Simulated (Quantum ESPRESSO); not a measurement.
## Carriers in MgO

Wanted: the gap, valleys, effective masses and constant-relaxation-time transport of MgO.

Method: DFT PBEsol, scalar-relativistic, plane waves, PseudoDojo norm-conserving pseudopotentials, in Quantum ESPRESSO 7.5.

### Step 1. The starting structure

The structure is hexagonal, space group P6_3/mmc (No. 194). The conventional cell has a = 3.486 Å, b = 3.486 Å, c = 4.178 Å, α = 90.00°, β = 90.00°, γ = 120.00°. Mg has 5 O at 2.01 to 2.09 Å nearest. Nearest to O lie 5 Mg at 2.01 to 2.09 Å. Farther neighbours and most contacts between anions are not listed.

### Step 2. A first look on a coarse mesh

A coarse mesh with broad smearing shows cheaply whether there is a gap and how far the cell is from rest. The later settings follow from it.

The input, probe.in:

```
&CONTROL
  calculation = 'scf'
  prefix      = 'x'
  outdir      = './tmp'
  pseudo_dir  = './pseudo'
  tprnfor     = .true.
  tstress     = .true.
  verbosity   = 'high'
/
&SYSTEM
  ibrav       = 0
  nat         = 4
  ntyp        = 2
  ecutwfc     = 84.0
  occupations = 'smearing'
  smearing    = 'gaussian'
  degauss     = 0.01
/
&ELECTRONS
  conv_thr         = 1.0d-07
  mixing_beta      = 0.7
  electron_maxstep = 100
/
ATOMIC_SPECIES
 Mg     24.3050  Mg.upf
 O      15.9990  O.upf
CELL_PARAMETERS angstrom
     3.486378037    0.000000000    0.000000000
    -1.743189018    3.019291947    0.000000000
     0.000000000    0.000000000    4.178041000
ATOMIC_POSITIONS crystal
 Mg     0.666666667   0.333333333   0.750000000
 Mg     0.333333333   0.666666667   0.250000000
 O      0.666666667   0.333333333   0.250000000
 O      0.333333333   0.666666667   0.750000000
K_POINTS automatic
 6 6 4 0 0 0
```

Command:

```sh
$ OMP_NUM_THREADS=1 mpirun -n 4 pw.x -nk 4 -in probe.in > probe.out
```

The log of the run:

```text
Program PWSCF v.7.5

     This program is part of the open-source Quantum ESPRESSO suite
     for quantum simulation of materials; please cite
         "P. Giannozzi et al., J. Phys.:Condens. Matter 21 395502 (2009);
         "P. Giannozzi et al., J. Phys.:Condens. Matter 29 465901 (2017);
         "P. Giannozzi et al., J. Chem. Phys. 152 154105 (2020);
     in publications or presentations arising from this work. More details at

     Message from routine setup:
     using ibrav=0 with symmetry is DISCOURAGED, use correct ibrav instead

     G-vector sticks info
     --------------------
     sticks:   dense  smooth     PW     G-vecs:    dense   smooth      PW
     Sum        1015    1015    301                30725    30725    4861

     Using Slab Decomposition

     bravais-lattice index     =            0
     lattice parameter (alat)  =       6.5883  a.u.
     unit-cell volume          =     296.7897 (a.u.)^3
     number of atoms/cell      =            4
     number of atomic types    =            2
     number of electrons       =        32.00
     number of Kohn-Sham states=           20
     kinetic-energy cutoff     =      84.0000  Ry
     charge density cutoff     =     336.0000  Ry
     scf convergence threshold =      1.0E-07
     mixing beta               =       0.7000
     number of iterations used =            8  plain     mixing
     Exchange-correlation= PBESOL
                           (   1   4  10   8   0   0   0)

     celldm(1)=   6.588300  celldm(2)=   0.000000  celldm(3)=   0.000000
     celldm(4)=   0.000000  celldm(5)=   0.000000  celldm(6)=   0.000000

     crystal axes: (cart. coord. in units of alat)
               a(1) = (   1.000000   0.000000   0.000000 )
               a(2) = (  -0.500000   0.866025   0.000000 )
               a(3) = (   0.000000   0.000000   1.198390 )

     reciprocal axes: (cart. coord. in units 2 pi/alat)
               b(1) = (  1.000000  0.577350 -0.000000 )
               b(2) = (  0.000000  1.154701  0.000000 )
               b(3) = (  0.000000 -0.000000  0.834453 )

     PseudoPot. # 1 for Mg read from file:
     ./pseudo/Mg.upf
     Pseudo is Norm-conserving, Zval = 10.0
     Using radial grid of 1510 points,  4 beta functions with:
                l(1) =   0
                l(2) =   0
                l(3) =   1
                l(4) =   1

     PseudoPot. # 2 for O  read from file:
     ./pseudo/O.upf
     Pseudo is Norm-conserving + core correction, Zval =  6.0
     Using radial grid of  936 points,  5 beta functions with:
                l(1) =   0
                l(2) =   0
                l(3) =   1
                l(4) =   1
                l(5) =   2

     atomic species   valence    mass     pseudopotential
     Mg               10.00    24.30500     Mg( 1.00)
     O                 6.00    15.99900     O ( 1.00)

     24 Sym. Ops., with inversion, found (12 have fractional translation)

                                    s                        frac. trans.

      isym =  1     identity

 cryst.   s( 1) = (     1          0          0      )
                  (     0          1          0      )
                  (     0          0          1      )

 cart.    s( 1) = (  1.0000000  0.0000000  0.0000000 )
                  (  0.0000000  1.0000000  0.0000000 )
                  (  0.0000000  0.0000000  1.0000000 )

      isym =  2     180 deg rotation - cart. axis [0,0,1]

 cryst.   s( 2) = (    -1          0          0      )    f =(  0.0000000 )
                  (     0         -1          0      )       (  0.0000000 )
                  (     0          0          1      )       ( -0.5000000 )

 cart.    s( 2) = ( -1.0000000 -0.0000000  0.0000000 )    f =(  0.0000000 )
                  (  0.0000000 -1.0000000  0.0000000 )       (  0.0000000 )
                  (  0.0000000  0.0000000  1.0000000 )       ( -0.5991951 )

      isym =  3     180 deg rotation - cart. axis [0,1,0]

 cryst.   s( 3) = (    -1          0          0      )    f =( -0.0000000 )
                  (     1          1          0      )       (  0.0000000 )
                  (     0          0         -1      )       ( -0.5000000 )

 cart.    s( 3) = ( -1.0000000  0.0000000  0.0000000 )    f =( -0.0000000 )
                  (  0.0000000  1.0000000  0.0000000 )       (  0.0000000 )
                  (  0.0000000  0.0000000 -1.0000000 )       ( -0.5991951 )

      isym =  4     180 deg rotation - cart. axis [1,0,0]

 cryst.   s( 4) = (     1          0          0      )
                  (    -1         -1          0      )
                  (     0          0         -1      )

 cart.    s( 4) = (  1.0000000 -0.0000000  0.0000000 )
                  (  0.0000000 -1.0000000  0.0000000 )
                  (  0.0000000  0.0000000 -1.0000000 )

      isym =  5      60 deg rotation - cryst. axis [0,0,1]

 cryst.   s( 5) = (     1          1          0      )    f =( -0.0000000 )
                  (    -1          0          0      )       (  0.0000000 )
                  (     0          0          1      )       ( -0.5000000 )

 cart.    s( 5) = (  0.5000000 -0.8660254  0.0000000 )    f =( -0.0000000 )
                  (  0.8660254  0.5000000  0.0000000 )       (  0.0000000 )
                  (  0.0000000  0.0000000  1.0000000 )       ( -0.5991951 )

      isym =  6      60 deg rotation - cryst. axis [0,0,-1]

 cryst.   s( 6) = (     0         -1          0      )    f =( -0.0000000 )
                  (     1          1          0      )       (  0.0000000 )
                  (     0          0          1      )       ( -0.5000000 )

 cart.    s( 6) = (  0.5000000  0.8660254  0.0000000 )    f =( -0.0000000 )
                  ( -0.8660254  0.5000000  0.0000000 )       (  0.0000000 )
                  (  0.0000000  0.0000000  1.0000000 )       ( -0.5991951 )

      isym =  7     120 deg rotation - cryst. axis [0,0,1]

 cryst.   s( 7) = (     0          1          0      )
                  (    -1         -1          0      )
                  (     0          0          1      )

 cart.    s( 7) = ( -0.5000000 -0.8660254  0.0000000 )
                  (  0.8660254 -0.5000000  0.0000000 )
                  (  0.0000000  0.0000000  1.0000000 )

      isym =  8     120 deg rotation - cryst. axis [0,0,-1]

 cryst.   s( 8) = (    -1         -1          0      )
                  (     1          0          0      )
                  (     0          0          1      )

 cart.    s( 8) = ( -0.5000000  0.8660254  0.0000000 )
                  ( -0.8660254 -0.5000000  0.0000000 )
                  (  0.0000000  0.0000000  1.0000000 )

[...]
k = 0.0000-0.5774 0.0000 (  3858 PWs)   bands (ev):

[...]
occupation numbers
[...]
k = 0.0000-0.5774 0.2086 (  3860 PWs)   bands (ev):

[...]
occupation numbers
[...]
k = 0.0000-0.5774-0.4172 (  3808 PWs)   bands (ev):

[...]
occupation numbers
[...]
k = 0.1667 0.2887 0.0000 (  3859 PWs)   bands (ev):

[...]
occupation numbers
[...]
k = 0.1667 0.2887 0.2086 (  3859 PWs)   bands (ev):

[...]
occupation numbers
[...]
k = 0.1667 0.2887-0.4172 (  3872 PWs)   bands (ev):

[...]
occupation numbers
[...]
k = 0.1667 0.4811 0.0000 (  3875 PWs)   bands (ev):

[...]
occupation numbers
[...]
k = 0.1667 0.4811 0.2086 (  3850 PWs)   bands (ev):

[...]
occupation numbers
[...]
k = 0.1667 0.4811-0.4172 (  3850 PWs)   bands (ev):

[...]
13.5135  13.5135  17.4956  17.4956

     occupation numbers
[...]
0.0000   0.0000   0.0000   0.0000

          k = 0.3333 0.5774 0.0000 (  3852 PWs)   bands (ev):

[...]
13.1862  14.9244  16.7856  16.7856

     occupation numbers
[...]
0.0000   0.0000   0.0000   0.0000

          k = 0.3333 0.5774 0.2086 (  3840 PWs)   bands (ev):

   -65.8772 -65.8772 -32.8986 -32.8986 -32.8904 -32.8599 -32.8417 -32.8417
    -9.7517  -9.7517   2.6670   2.8609   2.8609   4.5856   5.1659   5.1659
    13.4256  14.6886  16.8209  16.8209

     occupation numbers
     1.0000   1.0000   1.0000   1.0000   1.0000   1.0000   1.0000   1.0000
     1.0000   1.0000   1.0000   1.0000   1.0000   1.0000   1.0000   1.0000
     0.0000   0.0000   0.0000   0.0000

          k = 0.3333 0.5774-0.4172 (  3834 PWs)   bands (ev):

   -65.8771 -65.8771 -32.9094 -32.9094 -32.8751 -32.8751 -32.8321 -32.8321
    -9.7094  -9.7094   2.3932   2.3932   3.5187   3.5187   5.6423   5.6423
    14.0420  14.0420  16.8007  16.8007

     occupation numbers
     1.0000   1.0000   1.0000   1.0000   1.0000   1.0000   1.0000   1.0000
     1.0000   1.0000   1.0000   1.0000   1.0000   1.0000   1.0000   1.0000
     0.0000   0.0000   0.0000   0.0000

     the Fermi energy is     7.8868 ev

!    total energy              =    -303.62922587 Ry
     estimated scf accuracy    <       0.00000003 Ry
     smearing contrib. (-TS)   =      -0.00000000 Ry
     internal energy E=F+TS    =    -303.62922587 Ry

     The total energy is F=E-TS. E is the sum of the following terms:
     one-electron contribution =    -181.21595870 Ry
     hartree contribution      =      96.73098689 Ry
     xc contribution           =     -48.12419744 Ry
     ewald contribution        =    -171.02005661 Ry

     convergence has been achieved in   8 iterations

     Forces acting on atoms (cartesian axes, Ry/au):

     atom    1 type  1   force =     0.00000000    0.00000000    0.00000000
     atom    2 type  1   force =    -0.00000000   -0.00000000    0.00000000
     atom    3 type  2   force =     0.00000000    0.00000000    0.00000000
     atom    4 type  2   force =    -0.00000000   -0.00000000    0.00000000
     The non-local contrib.  to forces
     atom    1 type  1   force =    -0.00000000    0.00000000    0.00000000
     atom    2 type  1   force =     0.00000000   -0.00000000    0.00000000
     atom    3 type  2   force =     0.00000000   -0.00000000    0.00000000
     atom    4 type  2   force =    -0.00000000    0.00000000    0.00000000
     The ionic contribution  to forces
     atom    1 type  1   force =    -0.00000004    0.00000003    0.00000000
     atom    2 type  1   force =     0.00000004   -0.00000003    0.00000000
     atom    3 type  2   force =    -0.00000003    0.00000002    0.00000000
     atom    4 type  2   force =     0.00000003   -0.00000002    0.00000000
     The local contribution  to forces
     atom    1 type  1   force =    -0.00000029    0.00000017    0.00000019
     atom    2 type  1   force =     0.00000088   -0.00000051    0.00000019
     atom    3 type  2   force =    -0.00000005    0.00000003    0.00000002
     atom    4 type  2   force =     0.00000016   -0.00000009    0.00000002
     The core correction contribution to forces
[...]
The Hubbard contrib.    to forces
     atom    1 type  1   force =     0.00000000    0.00000000    0.00000000
     atom    2 type  1   force =     0.00000000    0.00000000    0.00000000
     atom    3 type  2   force =     0.00000000    0.00000000    0.00000000
     atom    4 type  2   force =     0.00000000    0.00000000    0.00000000
     The SCF correction term to forces
     atom    1 type  1   force =    -0.00000000    0.00000000    0.00000000
     atom    2 type  1   force =     0.00000000   -0.00000000    0.00000000
     atom    3 type  2   force =    -0.00000000    0.00000000   -0.00000000
     atom    4 type  2   force =    -0.00000000    0.00000000   -0.00000000

     Total force =     0.000000     Total SCF correction =     0.000000

     Computing stress (Cartesian axis) and pressure

          total   stress  (Ry/bohr**3)                   (kbar)     P=       10.12
   0.00005836  -0.00000000   0.00000000            8.58       -0.00        0.00
  -0.00000000   0.00005836   0.00000000           -0.00        8.58        0.00
   0.00000000   0.00000000   0.00008966            0.00        0.00       13.19

     kinetic stress (kbar)  59718.57     -0.00      0.00
                               -0.00  59718.57      0.00
                                0.00      0.00  59783.37

     local   stress (kbar)  -5380.31     -0.00      0.00
                               -0.00  -5380.31     -0.00
                                0.00     -0.00 -23726.18

     nonloc. stress (kbar) -28538.24      0.00      0.00
                                0.00 -28538.24      0.00
                                0.00      0.00 -28566.10

     hartree stress (kbar)  13375.01      0.00      0.00
                                0.00  13375.01     -0.00
                                0.00     -0.00  21195.11

     exc-cor stress (kbar)  -6073.81      0.00      0.00
                                0.00  -6073.81      0.00
                                0.00      0.00  -6069.92

     corecor stress (kbar)  -1340.23     -0.00     -0.00
                               -0.00  -1340.23     -0.00
                               -0.00     -0.00  -1341.06

     ewald   stress (kbar) -31752.39      0.00      0.00
                                0.00 -31752.39      0.00
                                0.00      0.00 -21262.02

     hubbard stress (kbar)      0.00      0.00      0.00
                                0.00      0.00      0.00
                                0.00      0.00      0.00

     DFT-D   stress (kbar)      0.00      0.00      0.00
[...]
XDM     stress (kbar)      0.00      0.00      0.00
[...]
dft-nl  stress (kbar)      0.00      0.00      0.00
                                0.00      0.00      0.00
                                0.00      0.00      0.00

     TS-vdW  stress (kbar)      0.00      0.00      0.00
                                0.00      0.00      0.00
                                0.00      0.00      0.00

     MDB     stress (kbar)      0.00      0.00      0.00
                                0.00      0.00      0.00
                                0.00      0.00      0.00

     3D-RISM stress (kbar)      0.00      0.00      0.00
                                0.00      0.00      0.00
                                0.00      0.00      0.00

     Writing all to output data dir ./tmp/x.save/ :
     XML data file, charge density, pseudopotentials, collected wavefunctions

   JOB DONE.
```

Run time: 6.4 s. Hardware: 4 MPI ranks of Arm Neoverse V1, shared host; peak memory 0.08 GiB.

A gap read on the k-mesh alone can miss the band edges.

Numbers from this step:

```
free energy                  : -4131.0861 eV
energy per atom              : -1032.7715 eV
volume per atom              : 10.99 Å³
pressure                     : 1.012 GPa
gap on the ground-state mesh : 3.345 eV
```

The cell starts compressed (1.0 GPa), and the mesh shows a gap of 3.35 eV.

[end of part 1 of 6]

[Launcher and loader lines and one remark on files are left out of these logs.]

[Logs are printed without paths, hosts, clocks, repeated set-up lines and the standing remarks that a program may print on its own settings, such as how far it seeks lower states.]

[Hosts, paths, dates, database ids (printed as entryN), source tags and the programs' standing remarks are cut or masked in the printed files.]
